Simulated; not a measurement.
# SiO2 (P3_221): In_Si, q = 0, part 2 of 2

How does the lattice of SiO2 (P3_221) respond to In_Si at charge 0, and which states lie at the filling edge? The model is a cell of 72 host atoms with 1 Si taken out and 1 In put in.

Plane-wave PAW DFT, PBEsol; relaxation and single points of a defect supercell.

So far: Set-up; Relaxation, PBEsol.

### 2. Relaxation, PBEsol (continued)

Level of this step: plane-wave PAW DFT, PBEsol; relaxation of all atoms of a defect supercell; PAW set soft_1.

The steps of the relaxation:

| step | energy less that of the first step (eV) | largest force component (eV/Å) |
| --- | --- | --- |
| 1 | 0.0000 | 21.8343 |
| 2 | -9.7919 | 6.8074 |
| 3 | -13.2761 | 2.1190 |
| 4 | -14.1047 | 0.6535 |
| 5 | -14.2701 | 0.1893 |
| 6 | -14.3070 | 0.1220 |
| 7 | -14.3100 | 0.0422 |
| 8 | -14.3105 | 0.0158 |

The atoms that moved most (Å, from the sites as typed, ahead of the random displacement, the mean shift of all atoms taken out):

| atom | dx | dy | dz | length |
| --- | --- | --- | --- | --- |
| O5 | -0.088 | 0.530 | 0.021 | 0.538 |
| O17 | 0.503 | 0.167 | -0.035 | 0.531 |
| O15 | 0.085 | -0.150 | 0.372 | 0.410 |
| O7 | -0.184 | -0.015 | -0.352 | 0.397 |
| O51 | 0.278 | -0.067 | 0.150 | 0.323 |
| O25 | -0.198 | 0.200 | -0.146 | 0.317 |
| O27 | -0.180 | 0.089 | -0.136 | 0.243 |
| Si46 | 0.232 | -0.025 | 0.045 | 0.238 |

The largest force component ends at 0.0158 eV/Å, within the tolerance of 0.02 eV/Å. The energy fell by 14.31 eV, counted from the randomly displaced start.

Neighbours of In11 at the end:

| atom | distance (Å) |
| --- | --- |
| O5 | 1.995 |
| O17 | 2.000 |
| O7 | 2.007 |
| O15 | 2.009 |
| Si10 | 3.223 |
| Si3 | 3.227 |
| Si21 | 3.234 |
| Si46 | 3.247 |

### 3. Levels and charges at this geometry

Defect states can disperse in a cell of this size, so the energy is taken again at a 2×2×2 shifted mesh, on the relaxed structure. This run also reports how far each state near the gap is spread, and the spin density at the nuclei.

The sampling is now a 2×2×2 shifted mesh.

Input file q0_M1.point/input.yaml:

```yaml
crystal:
  checkpoint: "../q0_M1.relax.run"
  host: checkpoint
basis:
  ecutwfc: 420
  xc_grid: 2
hamiltonian:
  xc: pbesol
  pseudopotentials: { kind: paw, paw: { folder: soft_1 }, xc_functional: pbe }
kpoints:
  mp_grid: { grid: [2, 2, 2], shift: [0.5, 0.5, 0.5] }
magnetization:
  spin_polarized: true
  initial_magnetization: 1
  spin_locking: { lock_magnetization: hard }
scf:
  occupations: { method: fermi_dirac, width: 0.01 }
  max_iter: 60
output:
  forces: true
  eigenvalues: true
  charged_corrections:
    epsilon: [2.49, 2.49, 2.52]
    static_epsilon: [4.63, 4.63, 4.85]
    defect_position: [0.264869, 0.264869, 0.5]
  eigenstates: { localisation: true }
  populations: true
  efg: {}
  band_densities: [{ bands: [v1, v1] }, { bands: [c1, c1] }]
  write_density: true
  write_potential: true
  volumetric_format: npy
  elf: true
checkpoint:
  read: "../q0_M1.relax.run"
  write: "../q0_M1.point.run"
  compress: false
  write_wavefunctions: false
  write_every: 100000
```

Launch:

```bash
> dft run input.yaml --threads 4 --pin off --max-ram 7536MiB --backend cpu --events-out ev --progress --plain --runs-dir out
```

Numbers of over 12 decimals in the logs are rounded to 6 here.

Log:

```text
[...]
crystal.checkpoint: the structure is that of <dir>, a `relax` run, at its step 8: its result, under pbesol at a charge of 0 e; 72 atoms read, 0 with a starting moment; crystal.structure_sha256 for this input is
In: output.efg is read without spin–orbit coupling, which moves field gradients at and beside such atoms by some per cent and up to a factor of two; PAW files take it under magnetization.noncollinear and magnetization.spin_orbit
[...]
Crystal: 72 atoms, lattice volume = 923.038 Å³
Basis set: ecut = 420 eV, 18049 PW (Γ), exchange–correlation on 144×144×150 points (8 copies of the dense FFT grid, shifted against one another)
Bands: 269, of which v1, the nominal top of the filled ones, is band 197 counted from 1 (196 counted from 0)
Symmetry: 1 space group operations
[...]
k-points: 4 of 8 (time reversal used)
[...]
Stability of the state it starts from, as read at its close in the collinear treatment: not read negative (Ritz values of 1 − χ₀K, real part plus size of imaginary part, from 0.74 to 0.81, by its mixing steps under no symmetry); [...]
Starting moments: Σ|m| = 1 μB on 72 of 72 sites; this step starts from the density that it was given
[...]
iter 1 solved again at ethr=1.61e-5 eV; its pass at ethr=3.10e-3 eV (dr2=6.31e-2 eV) is discarded
SCF iter   1: F=—  HF=-46815.465025 eV  |F-HF|=—  |Δ(HF+E_count)|=         —  Δρ=2.18e-3 (↑5.73e-5 ↓2.18e-3)  dr2=6.18e-2  dr2_m=1.00e-2  M=1.000 μB ∫|m|=1.096 μB  β_m=0.30  ethr=1.61e-5  ⟨swp⟩=6.6  Hψ=16042  notcnv=0
[...]
spin=Collinear: Kerker preconditioning applied to the charge; magnetization (m = ρ↑ − ρ↓) channel mixes plain (no charge-response kernel on spin).
SCF iter   2: F=—  HF=-46815.471407 eV  |F-HF|=—  |Δ(HF+E_count)|=   6.38e-3  Δρ=5.13e-3 (↑3.36e-4 ↓5.13e-3)  dr2=3.71e-1  dr2_m=5.15e-2  M=1.000 μB ∫|m|=1.104 μB  β_m=0.14  ethr=1.57e-5  ⟨swp⟩=2.0  Hψ=3341  notcnv=0  recentre
[...]
SCF iter  25: F=-46815.462921 eV  HF=-46815.462921 eV  |F-HF|=1.33e-9  |Δ(HF+E_count)|=  4.66e-10  Δρ=2.77e-7 (↑5.12e-8 ↓2.77e-7)  dr2=1.65e-9  dr2_m=1.48e-10  M=1.000 μB ∫|m|=1.093 μB  ethr=2.63e-12  ⟨swp⟩=7.0  Hψ=10178  notcnv=0
SCF 1 converged in 25 iterations: F = -46815.462921 eV  dr2 = 1.65e-9
[...]
SCF converged after 25 iterations
[...]
Magnetization: 1.0000 μB (197.0000 up, 196.0000 down)
Absolute magnetization: 1.0932 μB (∫|ρ↑−ρ↓|, with the PAW one-centre terms)
[...]
Per-site moments (μB) at R_I (Å): [(-8.71340026477538e-5, 0.668026), (-0.000151179, 0.669196), (-0.000727727, 0.662462), [... 69 left out ...]
Free energy (F): -46815.462921 eV
[...]
Internal energy: -46815.451952 eV  (E = F + TS)
E sigma→0 (E₀):  -46815.457437 eV
Entropy (-TS):   -0.010969 eV (-0.152 meV/atom)
Fermi energy:    2.611919 (↑ 5.175942, ↓ 2.611919) eV
[...]
--- Forces (eV/Å), atoms counted from 1 ---
  atom   1  Si     0.01511678    -0.01038170     0.01059252
  atom   2  Si     0.02434833    -0.02094001    -0.01257439
  atom   3  Si     0.02304997    -0.03468292     0.00977548
  [... 1 atom left out ...]
  atom   5  O     -0.01537770    -0.00299609    -0.01977285
  [... 1 atom left out ...]
  atom   7  O     -0.01657797    -0.01281296    -0.02981288
  [... 2 atoms left out ...]
  atom  10  Si     0.01100107    -0.00879498    -0.03352463
  atom  11  In     0.06836967     0.02856684     0.03406967
  [... 3 atoms left out ...]
  atom  15  O     -0.04396925    -0.01813501     0.02090213
  [... 1 atom left out ...]
  atom  17  O     -0.01526112    -0.01179602     0.02678062
  [... 3 atoms left out ...]
  atom  21  Si    -0.01880106     0.02568451     0.03597856
  [... 24 atoms left out ...]
  atom  46  Si    -0.02580213     0.00986021    -0.04883011
  [... 6 atoms left out ...]
  atom  53  O     -0.00598227     0.00736373    -0.01184017
  [... 19 atoms left out ...]
  max |Σ_I F_I| component: 4.54e-6 eV/Å
--- PAW observables at the nuclei: V_zz in 10²¹ V/m², potentials from the cell's mean, atoms counted from 1 ---
  [... 4 lines on atoms farther from the defect left out ...]
  atom   3  Si V_zz =    -1.720543   η = 0.2668   by run symmetry: allowed
            electrostatic potential = -1355.317359 V   contact ρ = 12818.440598 e/Å³   contact ρ_s (e/Å³): all electrons -0.056862, valence -0.057820
  [... 2 lines on atoms farther from the defect left out ...]
  atom   5  O  V_zz =    +5.285159   η = 0.2410   by run symmetry: allowed
[...]
atom   7  O  V_zz =    +6.208969   η = 0.5619   by run symmetry: allowed
[...]
atom  10  Si V_zz =    -1.690465   η = 0.2776   by run symmetry: allowed
[...]
atom  11  In V_zz =    +2.710037   η = 0.8754   by run symmetry: allowed
[...]
atom  15  O  V_zz =    +6.109894   η = 0.5756   by run symmetry: allowed
[...]
atom  17  O  V_zz =    +5.208593   η = 0.3305   by run symmetry: allowed
[...]
atom  21  Si V_zz =    -1.536937   η = 0.4987   by run symmetry: allowed
[...]
atom  46  Si V_zz =    -1.515164   η = 0.5551   by run symmetry: allowed
[...]
atom  53  O  V_zz =    +8.629354   η = 0.1902   by run symmetry: allowed
[...]
--- Band table (eV; the first three rows and the last of 8) ---
[...]
[... further k-points left out ...]
--- Löwdin populations: 72 sites ---
  site symbol       q [e]    m [muB]
     0     Si      2.2945    -0.0009
     1     Si      2.2945    -0.0014
     2     Si      2.3247    -0.0061
  [... 1 atom left out ...]
     4      O      6.6988     0.1583
  [... 1 atom left out ...]
     6      O      6.6979     0.1586
  [... 2 atoms left out ...]
     9     Si      2.3251    -0.0062
    10     In     11.7116    -0.0134
  [... 3 atoms left out ...]
    14      O      6.6965     0.1611
  [... 1 atom left out ...]
    16      O      6.6968     0.1656
  [... 3 atoms left out ...]
    20     Si      2.3247    -0.0072
  [... 24 atoms left out ...]
    45     Si      2.3244    -0.0074
  [... 6 atoms left out ...]
    52      O      6.7303     0.0236
  [... 19 atoms left out ...]
  spilling = 0.013222 (of n_electrons = 393.000000)
--- Band densities, each state counted as filled ---
  window                                       electrons  max residual (eV)  cut levels
  bands: [v1, v1]                    1.000000 + 1.000000             3.9e-8           0
  bands: [c1, c1]                    1.000000 + 1.000000             3.5e-5           0
```

Wall time 6.1 min (4 threads of Arm Neoverse V1, shared host); peak memory 4.9 GiB; 24 min of CPU time.

Under PBEsol at a 2×2×2 shifted mesh the largest force component on this structure is 0.07 eV/Å.

From eigenstates.tsv, first k-point; energies on the run's zero. The participation number counts the atoms that a state is spread over, of 72; bands count from 0.

| spin | band | energy (eV) | occupation | participation | largest share on | share |
| --- | --- | --- | --- | --- | --- | --- |
| down | 190 | 2.291 | 1.00 | 38.3 | O17 | 0.04 |
| down | 191 | 2.319 | 1.00 | 35.3 | O59 | 0.06 |
| down | 192 | 2.337 | 1.00 | 37.2 | O61 | 0.06 |
| down | 193 | 2.524 | 1.00 | 9.6 | O7 | 0.22 |
| down | 194 | 2.565 | 0.99 | 8.7 | O17 | 0.26 |
| down | 195 | 2.595 | 0.85 | 7.6 | O5 | 0.30 |
| down | 196 | 2.626 | 0.19 | 10.2 | O17 | 0.20 |
| down | 197 | 8.096 | 0.00 | 7.9 | In11 | 0.29 |
| down | 198 | 9.149 | 0.00 | 60.2 | In11 | 0.04 |
| down | 199 | 9.610 | 0.00 | 58.0 | O25 | 0.03 |
| down | 200 | 9.736 | 0.00 | 50.0 | O8 | 0.04 |
| up | 191 | 2.288 | 1.00 | 35.7 | O59 | 0.06 |
| up | 192 | 2.307 | 1.00 | 28.5 | O71 | 0.08 |
| up | 193 | 2.350 | 1.00 | 31.0 | O17 | 0.08 |
| up | 194 | 2.379 | 1.00 | 17.9 | O7 | 0.15 |
| up | 195 | 2.403 | 1.00 | 22.9 | O17 | 0.10 |
| up | 196 | 2.442 | 1.00 | 22.5 | O15 | 0.10 |
| up | 197 | 8.040 | 0.00 | 7.6 | In11 | 0.30 |
| up | 198 | 9.137 | 0.00 | 60.7 | In11 | 0.03 |
| up | 199 | 9.598 | 0.00 | 57.9 | O25 | 0.03 |
| up | 200 | 9.723 | 0.00 | 50.0 | O8 | 0.04 |
| up | 201 | 10.030 | 0.00 | 52.5 | O62 | 0.04 |

Löwdin populations of the atoms near the centre, and their excess over far atoms of the same element, which can also hold differences between inequivalent host sites (the log counts sites from 0):

| atom | distance from the centre (Å) | electrons | excess |
| --- | --- | --- | --- |
| In11 | 0.17 | 11.712 | - |
| O15 | 1.91 | 6.697 | -0.042 |
| O7 | 1.91 | 6.698 | -0.040 |
| O17 | 2.10 | 6.697 | -0.041 |
| O5 | 2.11 | 6.699 | -0.039 |
| Si10 | 3.14 | 2.325 | 0.028 |
| Si3 | 3.14 | 2.325 | 0.028 |
| Si46 | 3.29 | 2.324 | 0.028 |

The largest moments in the atoms' spheres: O17 0.11, O15 0.11, O7 0.11, O5 0.11, O49 0.03, O27 0.03 μB.

Contact couplings A = (2/3) μ0 ge μB gN μN ρs / (2S h), for each element's most abundant magnetic isotope:

| atom | isotope | distance from the centre (Å) | contact spin density (e/Å³) | A (MHz) |
| --- | --- | --- | --- | --- |
| In11 | 115In | 0.17 | -1.14 | -166.4 |
| Si46 | 29Si | 3.29 | -0.0732 | 9.6 |
| Si21 | 29Si | 3.30 | -0.0707 | 9.3 |
| Si10 | 29Si | 3.14 | -0.0577 | 7.6 |
| Si3 | 29Si | 3.14 | -0.0569 | 7.5 |
| O17 | 17O | 2.10 | 0.0405 | -3.6 |
| O5 | 17O | 2.11 | 0.0382 | -3.4 |
| O15 | 17O | 1.91 | 0.0322 | -2.9 |
| O7 | 17O | 1.91 | 0.0303 | -2.7 |
| Si66 | 29Si | 5.51 | -0.0165 | 2.2 |

Spin density in the ac plane at fractional y = 0.265, through the centre, with atoms of Si and O and In within 0.45 Å of it.

Ten even steps from '0' (0.00 e/Å³) to '9' (0.16 e/Å³), each cell a mean:
```
0000000000000000000000000000
0000000000000000000000000000
0000000000000000000000000000
0000000000000000000000000000
0000000000000000000000000000
0000000000000000000000000000
0000000000000000000000000000
0000121000000000000000000000
0000010000000000000000000000
0000000000000000000000000000
0000000000003951000000000021
0000000000002630000000000011
0000000000000000000000000000
0000000000000000000000000000
0000000000000000000000000000
0000000000000000000000000000
0000000000000000000000000000
0000000000000000000000000000
0000000000000000000000000000
0000000000000000000000000000
0000000000000000000000000000
0000000000000000000000000000
0000000000000000000000000000
0000000000000000000000000000
```
Columns run along a (9.9 Å), rows up along c (10.9 Å). Atoms in or near the plane, at fractional coordinates: Si at (0.01, 0.17), Si at (0.27, 0.00), O at (0.14, 0.11), O at (0.43, 0.06), Si at (0.00, 0.68), In at (0.28, 0.50), O at (0.49, 0.56), Si at (0.50, 0.17), Si at (0.77, 0.00), O at (0.93, 0.06), Si at (0.52, 0.67), Si at (0.78, 0.50), O at (0.94, 0.56).

Electrostatic potential energy in the ac plane at fractional y = 0.265, through the centre, with atoms of Si and O and In within 0.45 Å of it. With pseudopotentials it is smooth inside the atoms' cores, unlike the true potential.

Ten even steps from '_' (-33 eV) to '@' (10 eV), each cell a mean:
```
@@@@@@@@%%==__::....**%%@@@@@@@@@@@@%%++......::##%%@@@@
@@@@@@@@%%##++--==**%%@@@@@@@@@@@@@@@@##++====**%%@@@@@@
@@@@@@@@@@@@%%%%%%%%@@@@@@@@@@@@@@@@@@@@%%%%%%@@@@@@@@@@
@@@@@@@@@@@@@@@@@@@@@@@@@@@@@@@@@@@@@@@@@@@@@@@@@@@@@@@@
%%%%@@@@@@@@@@@@@@@@@@@@@@@@%%%%%%@@@@@@@@@@@@@@@@@@@@@@
****%%@@@@@@@@@@@@@@@@@@@@%%##**##%%@@@@@@@@@@@@@@@@%%##
__..==%%@@@@@@@@@@@@@@@@%%++....::**%%@@@@@@@@@@@@%%**::
..__::####%%@@@@@@@@@@%%##::..::__==##%%@@@@@@@@@@%%==__
__..==##++**%%@@@@@@@@@@##==......++++--**%%@@@@@@%%++::
++**##%%%%####****##%%%%==::--==**##**==++****####::..::
##@@@@@@%%**::____::****..__--%%@@@@%%##--..__::--______
@@@@@@@@##--________==##++++##@@@@@@%%++..--++__==--::++
@@@@@@@@%%==______..++%%@@@@@@@@@@@@%%**::......++%%@@@@
@@@@@@@@%%##==::::++##@@@@@@@@@@@@@@@@%%**====**%%@@@@@@
@@@@@@@@@@@@%%%%%%%%@@@@@@@@@@@@@@@@@@@@@@%%%%%%@@@@@@@@
@@@@@@@@@@@@@@@@@@@@@@@@@@@@@@@@@@@@@@@@@@@@@@@@@@@@@@@@
@@@@@@@@@@@@@@@@@@@@@@@@@@@@%%%%@@@@@@@@@@@@@@@@@@@@@@@@
**##%%@@@@@@@@@@@@@@@@@@%%##****%%@@@@@@@@@@@@@@@@@@%%##
....==##@@@@@@@@@@@@@@%%**--..::++%%@@@@@@@@@@@@@@%%**::
--....**%%@@@@@@@@@@@@%%==__::__::##%%@@@@@@@@@@@@%%==__
..__::==::--##@@@@@@%%##==..____--++--==%%@@@@@@%%##++..
==++**==....++####%%++....--==++##**::::******##==..__--
%%%%@@%%++==::....==::____==%%%%@@%%##++::....--..____--
@@@@@@@@%%==__==--..++==++%%@@@@@@@@%%--..++--..==--==%%
```
Columns run along a (9.9 Å; values clipped at the 3rd and 97th percentile), rows up along c (10.9 Å). Atoms in or near the plane, at fractional coordinates: Si at (0.01, 0.17), Si at (0.27, 0.00), O at (0.14, 0.11), O at (0.43, 0.06), Si at (0.00, 0.68), In at (0.28, 0.50), O at (0.49, 0.56), Si at (0.50, 0.17), Si at (0.77, 0.00), O at (0.93, 0.06), Si at (0.52, 0.67), Si at (0.78, 0.50), O at (0.94, 0.56).

ELF in the ac plane at fractional y = 0.265, through the centre, with atoms of Si and O and In within 0.45 Å of it. It is the smooth field of the valence electrons, not physical close to the nuclei.

Ten even steps from '_' (0.01) to '@' (0.82), each cell a mean:
```
..______......::::::==++**==..______..........::==****++
__________..::--==--..________________..::::--::..______
::..________::==++==..______::::..______..::--::______..
##**==..____..::----______==####**::______......____::++
%%%%**::________..______..++%%@@%%++..______________--##
@@%%++::________________..++%%@@%%++..____________..--##
**++----==++==::________..::++**++--::::--::______..::==
....==##%%@@%%++..____..::::..::::++##%%%%**..__..::--::
==::**%%@@@@%%==..__::++##%%**::--##@@@@@@##::..==##%%%%
%%----**####==::....--##@@@@@@**--++%%@@@@%%--==%%@@%%@@
%%--..::--::......::--%%@@%%@@**::::++####++::**@@%%**@@
%%--____..::..____..::**@@@@@@**..__::--::::::==@@@@@@@@
==..____..::..____..::::++**++::____..::::......==**####
__________..::..::::..________________..::::--::........
__..______..::::::..________..::..______..::--::..______
====::____..--==--..____..++####++::______..::..______::
####++::____::--::______--##@@@@%%==..______________..==
####**::________________--##@@@@##==________________::++
==++--::::::..________..::==**##==::..::..________....--
::::--**##%%**::____::----::::::--++##%%**::____::----..
::::##@@@@@@@@++..::**%%@@##::::##@@@@@@%%==..--**%%@@##
**--##@@%%@@@@++::**@@%%@@@@++--**@@@@@@@@++::##@@%%@@@@
**..--##@@@@%%==::%%@@%%%%@@**..--**%%@@##----@@@@####@@
++__..--++++--::::**@@@@@@@@==____::====::--::**@@@@@@@@
```
Columns run along a (9.9 Å), rows up along c (10.9 Å). Atoms in or near the plane, at fractional coordinates: Si at (0.01, 0.17), Si at (0.27, 0.00), O at (0.14, 0.11), O at (0.43, 0.06), Si at (0.00, 0.68), In at (0.28, 0.50), O at (0.49, 0.56), Si at (0.50, 0.17), Si at (0.77, 0.00), O at (0.93, 0.06), Si at (0.52, 0.67), Si at (0.78, 0.50), O at (0.94, 0.56).

From the caveats of place-levels on the PBEsol run of this state at a 2×2×2 shifted mesh, each cut to its opening words:

- charge 0 (1 μB): its displacements don't fall off away from the defect: farther atoms stand 0.088 Å off the host's places

### 4. Results

| Quantity | Value |
| --- | --- |
| charge | 0 |
| total moment | 1.00 μB, locked in the input |
| energy gained in the first finished relaxation of this state as set up | 14.31 eV, from the randomly displaced start |
| largest displacement from the ideal sites | 0.54 Å |
| neighbours of In11 | O 2.00, O 2.00, O 2.01, O 2.01, Si 3.22, Si 3.23, Si 3.23, Si 3.25 Å |
| move of In11 off its site | 0.18 Å |
| states at the filling edge | filled in part |
| largest moment in an atom's sphere | 0.11 μB on O17; 3 others come within a tenth of that |

In words: At charge 0 the cell relaxes by 14.31 eV from its start (a figure that depends in part on that start) in its first finished relaxation; after the last one (PBEsol) atoms stand up to 0.54 Å from the ideal sites. place-levels (PBEsol) holds charge 0 at 1 μB, and puts (0/−1) at 0.70 eV above the valence top, with a gap of 5.72 eV. The energy fell by 14.311 eV from the randomly displaced start; against the sites as typed, O5 ends farthest off, by 0.54 Å, once the mean shift is taken out. Under PBEsol at a 2×2×2 shifted mesh, some levels at the filling edge are filled in part, under a smearing of 0.01 eV. What this leaves open: PBEsol makes the gap too small and tends to spread out bound carriers; spin–orbit coupling, which can matter with heavy atoms, is left out.

[Logs are printed without paths, hosts, clocks, repeated set-up lines and the standing remarks that a program may print on its own settings, such as how far it seeks lower states.]

[Hosts, paths, dates, database ids (printed as entryN), source tags and the programs' standing remarks are cut or masked in the printed files.]

[A defect's name tells the site on which it was built; relaxed atoms can leave that site.]

[For some hosts the program warned that the k-mesh of the response run may be too coarse for force constants and the static dielectric constant; such warnings are not shown here.]
